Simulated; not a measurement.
# AlN (F-43m): V_Al-O_N, q = −3, part 2 of 2

One charge state (−3) of a complex in AlN (F-43m), run in a cell of 54 host atoms with 1 site emptied and O put on another atom's site.

Plane-wave PAW DFT, r2SCAN; relaxation and single points of a defect supercell at fixed charge in a uniform background.

So far: The structure; Relaxation, r2SCAN.

## Step 3: Single point on the relaxed structure

Level of this step: plane-wave PAW DFT, r2SCAN; single point of a charged defect supercell on the structure relaxed with r2SCAN; PAW set soft_1.

The relaxed structure is kept and the sampling changed to a 2×2×2 shifted mesh. This run also reports how far each state near the gap is spread, and the spin density at the nuclei.

The sampling is now a 2×2×2 shifted mesh.

The input, qm3_M1.point/input.yaml:

```yaml
crystal:
  checkpoint: "../qm3_M1.relax.run"
  host: checkpoint
total_charge: -3
basis:
  ecutwfc: 500
  xc_grid: 2
hamiltonian:
  xc: r2scan
  pseudopotentials: { kind: paw, paw: { folder: soft_1 } }
kpoints:
  mp_grid: { grid: [2, 2, 2], shift: [0.5, 0.5, 0.5] }
magnetization:
  spin_polarized: true
  initial_magnetization: 1
  spin_locking: { lock_magnetization: hard }
scf:
  occupations: { method: fermi_dirac, width: 0.01 }
  max_iter: 80
output:
  forces: true
  eigenvalues: true
  charged_corrections:
    epsilon: 4.64
    static_epsilon: 8.51
    defect_position: [0.375, 0.541667, 0.708333]
  eigenstates: { localisation: true }
  populations: true
  efg: {}
  band_densities: [{ bands: [v1, v1] }, { bands: [c1, c1] }]
  write_density: true
  write_potential: true
  volumetric_format: npy
  elf: true
checkpoint:
  read: "../qm3_M1.relax.run"
  write: "../qm3_M1.point.run"
  compress: false
  write_wavefunctions: false
  write_every: 100000
```

On the command line:

```sh
dft run input.yaml --threads 4 --pin off --max-ram 7536MiB --backend cpu --events-out ev --progress --plain --runs-dir out
```

Numbers of over 12 decimals in the logs are rounded to 6 here.

Log:

```text
[...]
crystal.checkpoint: the structure is that of <dir>, a `relax` run, at its step 9: its result, under r2scan at a charge of -3 e; 53 atoms read, 0 with a starting moment; crystal.structure_sha256 for this input is
[...]
Crystal: 53 atoms, lattice volume = 563.102 Å³
Basis set: ecut = 500 eV, 14331 PW (Γ), exchange–correlation on 144×144×144 points (8 copies of the dense FFT grid, shifted against one another)
Bands: 162, of which v1, the nominal top of the filled ones, is band 109 counted from 1 (108 counted from 0)
Symmetry: 1 space group operations
[...]
k-points: 4 of 8 (time reversal used)
[...]
Stability of the state it starts from, as read at its close in the collinear treatment: not read, because the mixer in use, unlike msr1, does not test its closes by its own steps (another_mixer); its run was given moments
Starting moments: Σ|m| = 1 μB on 53 of 53 sites; this step starts from the density that it was given
[...]
SCF iter  11: F=-24677.188968 eV  HF=-24677.188968 eV  |F-HF|=1.39e-9  |Δ(HF+E_count)|=   4.73e-9  Δρ=8.97e-7 (↑8.97e-7 ↓8.79e-7)  dr2=1.32e-8  dr2_τ=1.37e-10  dr2_m=1.69e-10  M=1.000 μB ∫|m|=1.075 μB  ethr=1.75e-11  ⟨swp⟩=6.6  Hψ=5576  notcnv=0
SCF 1 converged in 11 iterations: F = -24677.188968 eV  dr2 = 1.32e-8
[...]
this state was not tested for a lower state beside it, because the mixer in use, unlike msr1, does not test its closes by its own steps (another_mixer; see scf.mixing.algorithm and scf.lower_state_search)
SCF converged after 11 iterations
Magnetization: 1.0000 μB (109.0000 up, 108.0000 down)
Absolute magnetization: 1.0763 μB (∫|ρ↑−ρ↓|, with the PAW one-centre terms)
[...]
Per-site moments (μB) at R_I (Å): [(0.00223052, 0.773781), (0.016510, 0.770787), (0.00240662, 0.770787), [... 50 left out ...]
Free energy (F): -24677.188968 eV
[...]
Internal energy: -24677.188968 eV  (E = F + TS)
E sigma→0 (E₀):  -24677.188968 eV
Fermi energy:    10.503104 (↑ 10.626119, ↓ 9.393417) eV
[...]
--- Forces (eV/Å), atoms counted from 1 ---
  atom   1  Al    -0.00613194    -0.00933547     0.03234759
  atom   2  N     -0.05886201    -0.06310149     0.15881453
  [... 15 atoms left out ...]
  atom  18  N     -0.14040584     0.07640109     0.04187048
  [... 6 atoms left out ...]
  atom  25  Al     0.21533617     0.25344143     0.22696189
  atom  26  N     -0.02444999    -0.04895513    -0.01121287
  [... 2 atoms left out ...]
  atom  29  Al    -0.20824753    -0.18219161     0.25136367
  atom  30  O      0.17771855    -0.10796173    -0.18845316
  atom  31  Al     0.04402321     0.06366669     0.01843686
  [... 2 atoms left out ...]
  atom  34  N      0.03954701     0.04596326    -0.12261446
  atom  35  N     -0.11350579    -0.12752656    -0.12964713
  [... 10 atoms left out ...]
  atom  46  Al    -0.02776150     0.07517651     0.06498954
  [... 5 atoms left out ...]
  atom  52  Al     0.00991753     0.02661020     0.05813879
  [... 1 atom left out ...]
  max |Σ_I F_I| component: 1.41e-2 eV/Å
--- PAW observables at the nuclei: V_zz in 10²¹ V/m², potentials from the cell's mean, atoms counted from 1 ---
  [... 34 lines on atoms farther from the defect left out ...]
  atom  18  N  V_zz =    -2.323461   η = 0.0593   by run symmetry: allowed
            electrostatic potential = -517.755298 V   contact ρ = 1411.438512 e/Å³   contact ρ_s (e/Å³): all electrons +0.016942, valence +0.015632
  [... 12 lines on atoms farther from the defect left out ...]
  atom  25  Al V_zz =    -1.470037   η = 0.7731   by run symmetry: allowed
[...]
atom  26  N  V_zz =    +0.761662   η = 0.5375   by run symmetry: allowed
[...]
atom  29  Al V_zz =    -1.476890   η = 0.8542   by run symmetry: allowed
[...]
atom  30  O  V_zz =    -5.999530   η = 0.0463   by run symmetry: allowed
[...]
atom  31  Al V_zz =    -2.561055   η = 0.2910   by run symmetry: allowed
[...]
atom  34  N  V_zz =    -2.238673   η = 0.0685   by run symmetry: allowed
[...]
atom  35  N  V_zz =    -2.269296   η = 0.0882   by run symmetry: allowed
[...]
atom  46  Al V_zz =    +1.218529   η = 0.3697   by run symmetry: allowed
[...]
atom  52  Al V_zz =    -2.702859   η = 0.2939   by run symmetry: allowed
[...]
--- Charged-cell corrections in eV (Makov–Payne, q = -3.000 e, ε = 4.640 of the electrons, 8.510 with the ions) ---
[...]
E_corr1          = +4.884539  (monopole, q²α_M/2εL)
  F Makov-Payne    = n/a  (the rows are of the electrons' constant alone; dft place-levels tells what screens the charge)
[...]
--- Band table (eV; the first three rows and the last of 8) ---
[...]
[... further k-points left out ...]
--- Löwdin populations: 53 sites ---
  site symbol       q [e]    m [muB]
     0     Al      1.9247     0.0180
     1      N      6.0726     0.0234
  [... 15 atoms left out ...]
    17      N      6.1144     0.0015
  [... 6 atoms left out ...]
    24     Al      1.9124     0.0986
    25      N      6.0609     0.0028
  [... 2 atoms left out ...]
    28     Al      1.9094     0.0957
    29      O      6.8517     0.0309
    30     Al      1.9375     0.0069
  [... 2 atoms left out ...]
    33      N      6.1132     0.0018
    34      N      6.1155     0.0019
  [... 10 atoms left out ...]
    45     Al      1.8492     0.0159
  [... 5 atoms left out ...]
    51     Al      1.9282     0.0062
  [... 1 atom left out ...]
  spilling = 0.009079 (of n_electrons = 217.000000)
--- Band densities, each state counted as filled ---
  window                                       electrons  max residual (eV)  cut levels
  bands: [v1, v1]                    1.000000 + 1.000000             2.4e-4           0
  bands: [c1, c1]                    1.000000 + 1.000000             2.9e-4           0
```

Wall time 2.1 min (4 threads of Arm Neoverse V1, shared host); peak memory 2.9 GiB; 8 min of CPU time.

Under r2SCAN at a 2×2×2 shifted mesh the largest force component on this structure is 0.27 eV/Å, so it isn't at rest in these settings.

States next to the filling edge at the first k-point, on the run's own zero (eigenstates.tsv). The participation number counts the atoms that a state is spread over, of 53; bands count from 0.

| spin | band | energy (eV) | occupation | participation | largest share on | share |
| --- | --- | --- | --- | --- | --- | --- |
| down | 102 | 6.206 | 1.00 | 14.0 | N34 | 0.20 |
| down | 103 | 6.290 | 1.00 | 15.2 | N35 | 0.20 |
| down | 104 | 6.339 | 1.00 | 10.7 | N35 | 0.25 |
| down | 105 | 6.857 | 1.00 | 7.4 | N18 | 0.21 |
| down | 106 | 7.804 | 1.00 | 3.6 | N35 | 0.49 |
| down | 107 | 8.001 | 1.00 | 3.7 | N34 | 0.40 |
| down | 108 | 11.388 | 0.00 | 39.2 | Al7 | 0.05 |
| down | 109 | 11.516 | 0.00 | 46.8 | Al36 | 0.04 |
| down | 110 | 11.546 | 0.00 | 46.4 | Al44 | 0.04 |
| down | 111 | 11.649 | 0.00 | 47.5 | N43 | 0.04 |
| down | 112 | 12.239 | 0.00 | 42.6 | Al29 | 0.05 |
| up | 103 | 6.283 | 1.00 | 14.7 | N35 | 0.20 |
| up | 104 | 6.334 | 1.00 | 10.6 | N35 | 0.25 |
| up | 105 | 6.847 | 1.00 | 7.4 | N18 | 0.21 |
| up | 106 | 7.799 | 1.00 | 3.6 | N35 | 0.49 |
| up | 107 | 7.997 | 1.00 | 3.7 | N34 | 0.40 |
| up | 108 | 10.210 | 1.00 | 15.6 | Al7 | 0.12 |
| up | 109 | 11.461 | 0.00 | 46.6 | Al36 | 0.04 |
| up | 110 | 11.505 | 0.00 | 46.3 | Al44 | 0.04 |
| up | 111 | 11.593 | 0.00 | 47.0 | N43 | 0.04 |
| up | 112 | 11.932 | 0.00 | 48.2 | Al44 | 0.04 |
| up | 113 | 12.293 | 0.00 | 45.0 | Al15 | 0.04 |

Under r2SCAN at the first k-point of a 2×2×2 shifted mesh, the highest filled state is spin up, spread over 16 of 53 atoms, and the lowest empty one, 1.18 eV above it, is spin down, spread over 39 of 53 atoms.

Löwdin populations of the atoms near the centre, and their excess over far atoms of the same element, which can also hold differences between inequivalent host sites (the log counts sites from 0):

```
atom  distance from the centre (Å)  electrons  excess
 O30                          1.15      6.852       -
Al25                          2.35      1.912  -0.018
Al29                          2.36      1.909  -0.021
Al46                          2.40      1.849  -0.081
 N34                          2.52      6.113   0.040
 N35                          2.53      6.116   0.042
 N18                          2.54      6.114   0.041
Al31                          3.20      1.938   0.007
```

The atoms' spheres hold 0.21 of the 1 μB, none over 0.03 μB.

Contact couplings A = (2/3) μ0 ge μB gN μN ρs / (2S h), for each element's most abundant magnetic isotope:

```csv
atom,isotope,distance from the centre (Å),contact spin density (e/Å³),A (MHz)
O30,17O,1.15,0.586,-52.6
N12,14N,3.25,0.502,24.1
N8,14N,3.25,0.499,23.9
Al46,27Al,2.40,0.126,21.7
Al25,27Al,2.35,0.118,20.3
N2,14N,5.02,0.397,19.0
N24,14N,3.91,0.333,15.9
Al7,27Al,3.80,0.0921,15.9
N20,14N,3.91,0.328,15.7
Al29,27Al,2.36,0.0860,14.9
```

Spin density in the ab plane at fractional z = 0.708, through the centre, with atoms of Al and N and O within 0.45 Å of it.

Ten even steps from '0' (-0.11 × 1e-2 e/Å³) to '9' (2.13 × 1e-2 e/Å³), each cell a mean:
```
00000000001244420000000000
00000000000123321000000000
00000000000011211000000000
00000000000000010000000000
00000000001100000000000000
00000000000010000001100000
00000000000000000000000000
00000000000000000000000000
00000000000000000000001110
00000000000000000000011222
10000000000001000000012343
30010000000011110000001345
52052000000033211001001245
42097000014266431000100134
20078100004635431000000011
00023100100320110000000000
00001000100000000000000000
00000000000000000000000000
00000000000000000000000000
00000000135310000000000000
00000000138731000000000000
00000000000000000000000000
00000000000331000000000000
00000000001354200000000000
```
Columns run along a (9.3 Å), rows up along b (9.3 Å). Atoms in or near the plane, at fractional coordinates: Al at (0.00, 0.99), N at (0.08, 0.09), Al at (0.00, 0.33), N at (0.08, 0.42), Al at (0.00, 0.67), N at (0.06, 0.76), Al at (0.34, 0.99), N at (0.42, 0.08), Al at (0.33, 0.33), O at (0.44, 0.39), N at (0.42, 0.76), Al at (0.67, 0.00), N at (0.75, 0.09), Al at (0.67, 0.33) and more.

Electrostatic potential energy in the ab plane at fractional z = 0.708, through the centre, with atoms of Al and N and O within 0.45 Å of it. With pseudopotentials it is smooth inside the atoms' cores, unlike the true potential.

Ten even steps from '_' (-30 eV) to '@' (15 eV), each cell a mean:
```
@@****%%%%%%++**%%%%++##%%%%##++**%%**++##%%%%**++%%
**++++##%%%%##++++**++**%%%%%%##++++++++##%%%%%%**++
++++**%%%%@@%%%%**++++##%%%%@@%%##**++**##%%%%%%%%##
**++**%%@@@@@@@@%%##++**%%@@@@%%%%%%**++##%%%%%%@@%%
++..::**@@@@@@@@@@%%::..==##%%%%%%##--__::##%%%%%%%%
**::__--%%@@@@@@@@@@++__..++##****##==____--##******
++++====%%@@@@@@@@@@%%++--++++++**++**==..::**++++**
##++##%%@@@@@@@@@@@@@@@@%%%%**++%%##++****####++**%%
%%++**%%@@@@@@@@@@@@@@@@@@@@##++##%%**++##%%%%##++##
++++++##@@@@@@@@@@@@@@@@@@@@%%##++++++++##%%%%%%**++
******%%%%@@@@@@@@@@@@@@@@@@@@%%##******##%%%%%%%%##
##==++##%%%%%%@@@@@@@@@@@@@@%%%%%%%%**++##%%%%%%%%%%
**..__--##%%##%%%%%%++==##%%%%%%%%##==__::##%%%%%%%%
**::____++##**++**##--__..**##****##==____--##******
++++::..==**++++++++==..__::++==++++++==..::**++++++
**++****####++##@@**++++--==**++####++******##++++%%
%%++**%%%%%%++**@@%%++**##%%##++**%%**++##%%%%**++##
++++++##%%%%##++++**++**%%%%%%##++++++++##%%%%%%**++
**++**%%%%%%%%##**++++##%%%%%%%%##**++**##%%%%%%%%##
##++**##%%%%%%%%%%##++**%%%%%%%%%%%%**++##%%%%%%%%%%
##::__--##%%%%%%%%++....++%%%%%%%%##--__::##%%%%%%%%
##--____==##****##**..__..**##****##==____--####****
++**--..==**++++++**++....==**++++++**==..--**++++++
**++########++**##****##**##**++####++**######++++##
```
Columns run along a (9.3 Å; values clipped at the 3rd and 97th percentile), rows up along b (9.3 Å). Atoms in or near the plane, at fractional coordinates: Al at (0.00, 0.99), N at (0.08, 0.09), Al at (0.00, 0.33), N at (0.08, 0.42), Al at (0.00, 0.67), N at (0.06, 0.76), Al at (0.34, 0.99), N at (0.42, 0.08), Al at (0.33, 0.33), O at (0.44, 0.39), N at (0.42, 0.76), Al at (0.67, 0.00), N at (0.75, 0.09), Al at (0.67, 0.33) and more.

ELF of down spins in the ab plane at fractional z = 0.708, through the centre, with atoms of Al and N and O within 0.45 Å of it. It is the smooth field of the valence electrons, not physical close to the nuclei.

Ten even steps from '_' (0.01) to '@' (0.87), each cell a mean:
```
__..==**##**==______..==******--______--******==..__
::::....::::......::::::..........::::::........::::
%%%%##==..____--##%%%%##++::__..++%%@@%%++::__..==##
@@@@@@%%++____--%%@@@@@@%%**::..++%%@@@@@@**::..++%%
@@%%%%@@%%--__::##@@@@##%%%%++::==%%@@##%%%%**::==%%
@@%%##@@@@**..__==%%@@####@@%%----%%@@**++@@@@++::**
##@@@@@@@@%%--__..**@@@@@@@@@@==__++@@@@##@@@@##..::
..**@@@@@@##==____::**%%@@@@@@--____++@@@@@@@@%%::__
__..==**##++::______..==**##**::______--**##**++..__
----::::::::____________..::::....----::::::::....::
@@@@##==..______..----..______..++%%@@%%++::____::**
@@@@@@%%++::__..==##%%##==..__::**%%@@@@@@**::__--##
@@%%##%%%%**::..++%%@@@@%%**::..**%%@@%%%%%%**::::##
@@%%++**@@@@++..==%%@@%%@@@@**..==%%@@##**@@@@++::++
##@@%%%%@@@@**__..##@@%%%%@@%%--..++@@@@%%@@@@%%::..
::##@@@@@@@@**____::##@@@@@@@@==____++%%@@@@@@%%::__
__..==******==______::++######--______--**####++..__
----::::::::....::::::::::--::....::--::::::::::..::
@@@@##==..__..--##@@%%**--..__..==%%@@%%++::____::**
@@@@@@%%++....==%%@@@@@@##--....++%%@@@@@@**::__::##
@@%%##%%%%++..--##@@%%%%@@##==..++%%@@##%%@@**::::**
@@%%**##@@%%==::##@@##==##@@##::--%%@@**++@@@@**::++
##@@@@%%@@@@**..--@@@@%%%%@@@@==__++@@@@%%@@@@%%::..
..##@@@@@@@@##..__--%%@@@@@@@@==____++@@@@@@@@%%::__
```
Columns run along a (9.3 Å), rows up along b (9.3 Å). Atoms in or near the plane, at fractional coordinates: Al at (0.00, 0.99), N at (0.08, 0.09), Al at (0.00, 0.33), N at (0.08, 0.42), Al at (0.00, 0.67), N at (0.06, 0.76), Al at (0.34, 0.99), N at (0.42, 0.08), Al at (0.33, 0.33), O at (0.44, 0.39), N at (0.42, 0.76), Al at (0.67, 0.00), N at (0.75, 0.09), Al at (0.67, 0.33) and more.

From the caveats of place-levels on the r2SCAN run of this state at a 2×2×2 shifted mesh, each cut to its opening words:

- charge −3 (1 μB): it parts from the run at its places by a charge that spreads by about 1.6 Å along one vector (1.3 Å or more is wide), by its potential at epsilon 4.64, taken [...]
- charge −3 (1 μB): a band-filling correction moves a carrier to the host's band edge, which changes its energy by -1.107 eV
- charge −3 (1 μB): its alignment with the host at atomic sites is doubtful: the mean over the far sites moves by +0.0615 eV from their farther parts to their nearer, more than [...]
- charge −3 (1 μB): the host's ions (past the first shell or, of a walk that freed a part, those that it held) aren't shown at rest: they stand up to 0.124 Å off their sites, 0.49 [...]
- charge −3 (1 μB): the far atoms show a dipole or second moment of the defect's charge, for which the correction takes or leaves out 0.809 eV: further moments aren't read, and [...]
- charge −3 (1 μB): its displacements don't fall off away from the defect: farther atoms stand 0.018 Å off the host's places
- charge −3 (1 μB): flagged: stability check not made

## Step 4: What came out

| Property | Result |
| --- | --- |
| charge | −3 |
| total moment | 1.00 μB, locked in the input |
| energy gained in the first finished relaxation of this state as set up | 3.15 eV, from the randomly displaced start |
| largest displacement from the ideal sites | 0.22 Å |
| atoms nearest to the centre | O 1.15, Al 2.35, Al 2.36, Al 2.40, N 2.52, N 2.53, N 2.54 Å |
| highest filled state at the first k-point | spin up, spread over 16 of 53 atoms |
| lowest empty state at the first k-point | 1.18 eV above it, spin down, spread over 39 of 53 atoms |

At charge −3 the cell relaxes by 3.15 eV from its start (a figure that depends in part on that start) in its first finished relaxation; after the last one (r2SCAN) atoms stand up to 0.22 Å from the ideal sites; at the first k-point the highest filled state is spread over 16 of 53 atoms and the lowest empty one lies 1.18 eV above it. place-levels (r2SCAN) holds charge −3 at 1 μB, and puts (−2/−3) at 4.75 eV (with band filling) above the valence top, with a gap of 3.92 eV. The energy fell by 3.154 eV from the randomly displaced start; against the sites as typed, O30 ends farthest off, by 0.22 Å, once the mean shift is taken out. Against a neutral run at the same places, place-levels reads the difference in charge as wide (1.65 Å where it is widest against the cell, wide from 1.31 Å); the carrier so read can be that of either run. Under r2SCAN at a 2×2×2 shifted mesh, the place-levels run that reads this state adds a band-filling term of -1.11 eV, which it does where it finds carriers beyond a band edge of the host. Under r2SCAN the spin or a carrier reads as spread out; as far as it is, those hyperfine couplings shrink as the cell grows and aren't those of a centre alone. Limits: r2SCAN makes the gap too small and tends to spread out bound carriers; force components of up to 0.27 eV/Å remain in a run at the final settings.

[Logs are printed without paths, hosts, clocks, repeated set-up lines and the standing remarks that a program may print on its own settings, such as how far it seeks lower states.]

[Hosts, paths, dates, database ids (printed as entryN), source tags and the programs' standing remarks are cut or masked in the printed files.]

[A defect's name tells the site on which it was built; relaxed atoms can leave that site.]

[For some hosts the program warned that the k-mesh of the response run may be too coarse for force constants and the static dielectric constant; such warnings are not shown here.]
